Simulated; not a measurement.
# Cost against accuracy in the optics of MnF2 (model structure), part 2 of 2

Aim: to see which settings the spectrum of MnF2 (model structure) depends on, and what each costs. The structure is a model built here, which may or may not match a known phase.

DFT, PBE, plane-wave PAW, default files, scalar-relativistic, independent-particle optical response without local fields.

So far. Step 4 (Functional r2SCAN): The static polarisability goes from 0.585 to 0.485 Å, the least direct gap goes from 2.32 to 3.11 eV, the onset goes from 4.68 to 5.65 eV and the strongest peak goes from 8.27 to 9.65 eV, at 2.2 times the base run's time. Step 5 (Cutoff, 600 eV): The static polarisability hardly moves (0.5855 to 0.5855 Å), the least direct gap stays at 2.32 eV, the onset stays at 4.68 eV and the strongest peak stays at 8.27 eV, at 1.6 times the base run's time.

### 7. Functional LDA

The cell stays as it is, so only the potential changes with the functional.

This step: DFT, LDA, plane-wave PAW, default files, scalar-relativistic, independent-particle optical response without local fields.

input.yaml

```yaml
crystal:
  lattice:
    - [3.3419570908, 3.4e-09, 0.0]
    - [1.6709785424, 2.8942197407, 0.0]
    - [0.0, 0.0, 16.92]
  atoms:
    - { symbol: Mn, position: [0.6666666667, 0.6666666667, 0.5], spin: 4.0 }
    - { symbol: F, position: [0.0, 0.0, 0.5568165905] }
    - { symbol: F, position: [0.3333333333, 0.3333333333, 0.4431834095] }
magnetization:
  spin_polarized: true
kpoints:
  mp_grid: { grid: [9, 9, 1] }
scf:
  occupations: { method: gaussian, width: 0.02 }
hamiltonian:
  xc: lda
  pseudopotentials: { kind: paw }
output:
  optics:
    e_range: [0, 12]
    de: 0.05
    sigma: 0.15
    nscf_kmesh: { grid: [18, 18, 1] }
    bands: { spectra_wanted_up_to: 12 }
```

Started as:

```sh
> dft run input.yaml --threads 4 --pin off --max-ram 8192MiB --backend cpu --events-out ev --progress --plain --runs-dir out
```

Numbers of over 12 decimals in the logs are rounded to 6 here.

The log of the run:

```text
[...]
Crystal: 3 atoms, lattice volume = 163.656 Å³
Basis set: ecut = 420 eV, 3237 PW (Γ)
Bands: 21, of which v1, the nominal top of the filled ones, is band 15 counted from 1 (14 counted from 0)
[...]
k-points: 12 of 81
[...]
SCF 1 converged in 13 iterations: F = -5428.979852 eV  dr2 = 4.59e-14
[...]
SCF converged after 13 iterations
Magnetization: 5.0000 μB (17.0000 up, 12.0000 down)
[...]
Free energy (F): -5428.979852 eV
[...]
Fermi energy:    -2.030353 eV
[...]
(head of the table of spectra)
# eps_inf(xx yy zz) = 1.463221 1.463221 1.359340
# eps_inf_bands = all
# eps_inf_summed_bands(xx yy zz) = 1.393631 1.393631 1.289115
# eps_inf_completed(xx yy zz) = 1.463221 1.463221 1.359340
# k_sum = mesh_cells
# eps2_relative_error = 0.0091
# eps_inf_relative_error = 0.0056
# f_sum_n_eff(xx yy zz) = 7.966954 7.966954 7.693202 of n_electrons = 29.000000
# f_sum_n_eff_momentum_only(xx yy zz) = 5.446949 5.446949 5.153054
# n_bands = 38
# n_bands_set_by = photon_energy
# valid_up_to_ev = 15.971559
# evaluated_top_ev = 103.200000
# all_electron_strengths = true
# band_completion = completed
# lanczos_steps = 10
# wanted_up_to_ev = 12.000000
# change_inside_cells = 0.0012 (estimated)
```

It took 12 s on 4 threads of AMD EPYC 9R45, shared host; peak memory 1.1 GiB.

This step gave:

```
absolute magnetization                                : 5.000 μB
site moments                                          : 4.197, 0.1091, 0.1091 μB
static polarisability along x                         : 0.6237 Å
onset (0.5 % absorbance, or the direct gap if higher) : 4.591 eV
strongest absorbance peak                             : 8.074 eV
peak absorbance                                       : 8.158 %
least direct gap on the mesh                          : 2.137 eV
bands summed                                          : 38
spectra valid up to                                   : 15.97 eV
program's estimate of the k-sum error in Im epsilon   : 0.91 %
electrons in the f-sum                                : 7.967
```

The absorbance of the free sheet has structure finer than the step of the table below, so its rows give means over 0.5 eV, whole bins alone (the curve runs from 0 to 12 eV). Peaks (eV: height): base run 8.25: 7.93, 9.05: 6.80; functional LDA 8.05: 8.13, 8.90: 6.80.

The runs together. Table of absorbance of the free sheet by photon energy; means over each step:

```
photon energy (eV)  base run (%)  functional LDA (%)
               1.5             0                   0
               2.0        2.5e-4             0.00343
               2.5        0.0228              0.0426
               3.0        0.0645              0.0809
               3.5        0.0949               0.116
               4.0         0.137               0.168
               4.5         0.315               0.385
               5.0         0.502               0.562
               5.5         0.418               0.471
               6.0         0.373               0.620
               6.5          1.26                2.81
               7.0          4.05                4.33
               7.5          4.80                5.07
               8.0          5.98                7.20
               8.5          5.72                4.34
               9.0          5.20                4.95
               9.5          2.33                2.23
              10.0          2.24                2.41
              10.5          2.44                2.39
              11.0          2.68                2.88
              11.5          2.82                2.92
```

The static polarisability goes from 0.585 to 0.624 Å, the least direct gap goes from 2.32 to 2.14 eV, the onset goes from 4.68 to 4.59 eV and the strongest peak goes from 8.27 to 8.07 eV, at about the same cost.

### 8. Functional PBEsol

Against step 3, at the same geometry, the functional changes.

This step: DFT, PBEsol, plane-wave PAW, default files, scalar-relativistic, independent-particle optical response without local fields.

input.yaml: that of step 7 with these lines changed.

```diff
@@ -16,3 +16,3 @@
 hamiltonian:
-  xc: lda
+  xc: pbesol
   pseudopotentials: { kind: paw }
```

The log of the run:

```text
[...]
Crystal: 3 atoms, lattice volume = 163.656 Å³
Basis set: ecut = 420 eV, 3237 PW (Γ)
Bands: 21, of which v1, the nominal top of the filled ones, is band 15 counted from 1 (14 counted from 0)
[...]
k-points: 12 of 81
[...]
SCF 1 converged in 12 iterations: F = -5470.446773 eV  dr2 = 1.72e-14
[...]
SCF converged after 12 iterations
Magnetization: 5.0000 μB (17.0000 up, 12.0000 down)
[...]
Free energy (F): -5470.446773 eV
[...]
Fermi energy:    -1.685389 eV
[...]
(head of the table of spectra)
# eps_inf(xx yy zz) = 1.445080 1.445080 1.350811
# eps_inf_bands = all
# eps_inf_summed_bands(xx yy zz) = 1.375957 1.375957 1.281288
# eps_inf_completed(xx yy zz) = 1.445080 1.445080 1.350811
# k_sum = mesh_cells
# eps2_relative_error = 0.0081
# eps_inf_relative_error = 0.0064
# f_sum_n_eff(xx yy zz) = 7.961518 7.961518 7.702774 of n_electrons = 29.000000
# f_sum_n_eff_momentum_only(xx yy zz) = 5.404832 5.404832 5.123074
# n_bands = 39
# n_bands_set_by = photon_energy
# valid_up_to_ev = 16.569505
# evaluated_top_ev = 103.800000
# all_electron_strengths = true
# band_completion = completed
# lanczos_steps = 9
# wanted_up_to_ev = 12.000000
# change_inside_cells = 0.0011 (estimated)
```

The job ended after 11 s (4 threads; peak memory 1.1 GiB; 43 s of CPU time).

Read-outs, printed or worked out from the files:

- site moments: 4.214, 0.1006, 0.1006 μB
- static polarisability along x: 0.5993 Å
- onset (0.5 % absorbance, or the direct gap if higher): 4.672 eV
- strongest absorbance peak: 8.263 eV
- peak absorbance: 8.045 %
- least direct gap on the mesh: 2.234 eV
- bands summed: 39
- spectra valid up to: 16.57 eV
- program's estimate of the k-sum error in Im epsilon: 0.81 %
- electrons in the f-sum: 7.962

The absorbance of the free sheet has structure finer than the step of the table below, so its rows give means over 0.5 eV, whole bins alone (the curve runs from 0 to 12 eV). Peaks (eV: height): base run 8.25: 7.93, 9.05: 6.80; functional PBEsol 8.25: 8.03, 9.05: 6.85.

The runs together. Table of absorbance of the free sheet by photon energy; means over each step:

```
photon energy (eV)  base run (%)  functional PBEsol (%)
               1.5             0                      0
               2.0        2.5e-4                0.00107
               2.5        0.0228                 0.0322
               3.0        0.0645                 0.0729
               3.5        0.0949                  0.105
               4.0         0.137                  0.153
               4.5         0.315                  0.323
               5.0         0.502                  0.542
               5.5         0.418                  0.454
               6.0         0.373                  0.408
               6.5          1.26                   1.41
               7.0          4.05                   4.17
               7.5          4.80                   4.99
               8.0          5.98                   6.11
               8.5          5.72                   5.72
               9.0          5.20                   5.27
               9.5          2.33                   2.40
              10.0          2.24                   2.36
              10.5          2.44                   2.43
              11.0          2.68                   2.77
              11.5          2.82                   2.87
```

The static polarisability goes from 0.585 to 0.599 Å, the least direct gap goes from 2.32 to 2.23 eV, the onset goes from 4.68 to 4.67 eV and the strongest peak hardly moves (8.272 to 8.263 eV), at about the same cost.

### 9. Cost and result

Missteps, static runs and runs along another axis are left out of this table.

Times are for 4 threads of AMD EPYC 9R45, shared host. Results by setting:

```
no.                run  static polarisability along x (Å)  least direct gap on the mesh (eV)  onset (0.5 % absorbance, or the direct gap if higher) (eV)  strongest absorbance peak (eV)  time  memory (GiB)
  1           spectrum                             0.5855                              2.322                                                       4.681                           8.272  11 s           1.1
  2  functional r2SCAN                             0.4848                              3.110                                                       5.648                           9.653  24 s           1.5
  3     cutoff, 600 eV                             0.5855                              2.322                                                       4.680                           8.273  18 s           1.5
  4     functional LDA                             0.6237                              2.137                                                       4.591                           8.074  12 s           1.1
  5  functional PBEsol                             0.5993                              2.234                                                       4.672                           8.263  11 s           1.1
```

### 10. Summary of results

| Property | Result |
| --- | --- |
| static polarisability along x | 0.585 Å |
| onset (0.5 % absorbance, or the direct gap if higher) | 4.68 eV |
| strongest absorbance peak | 8.27 eV |
| peak absorbance | 7.96 % |

**Reading.** The static polarisability, missteps apart, moves most in “functional r2SCAN” (-17 %), “functional LDA” (+7 %) and “functional PBEsol” (+2 %). It changes by under 1 % in “cutoff, 600 eV”. The absorbance passes 0.5 % only at 4.68 eV, 2.36 eV above the least direct gap: the lowest transitions are weak or forbidden for this polarisation, or few states take part. Across the runs of step 9 the static polarisability along x runs from 0.485 Å (functional r2SCAN) to 0.624 Å (functional LDA), while the wall time spans a factor of 2.2. Excitons and phonon-assisted transitions are missing, and so are local fields; PBE gaps are as a rule too small, which pulls the onset down and the polarisability up. In the base run ε includes the program's bounded estimate of what the bands above those summed add. The magnetic state comes from one start and need not be the lowest. In the base run the cell is 16.9 Å high, and the in-plane polarisability is (ε − 1) times that height over 4π; a run in another cell uses its own height.

[Logs are printed without paths, hosts, clocks, repeated set-up lines and the standing remarks that a program may print on its own settings, such as how far it seeks lower states.]

[Hosts, paths, dates, database ids (printed as entryN), source tags and the programs' standing remarks are cut or masked in the printed files.]
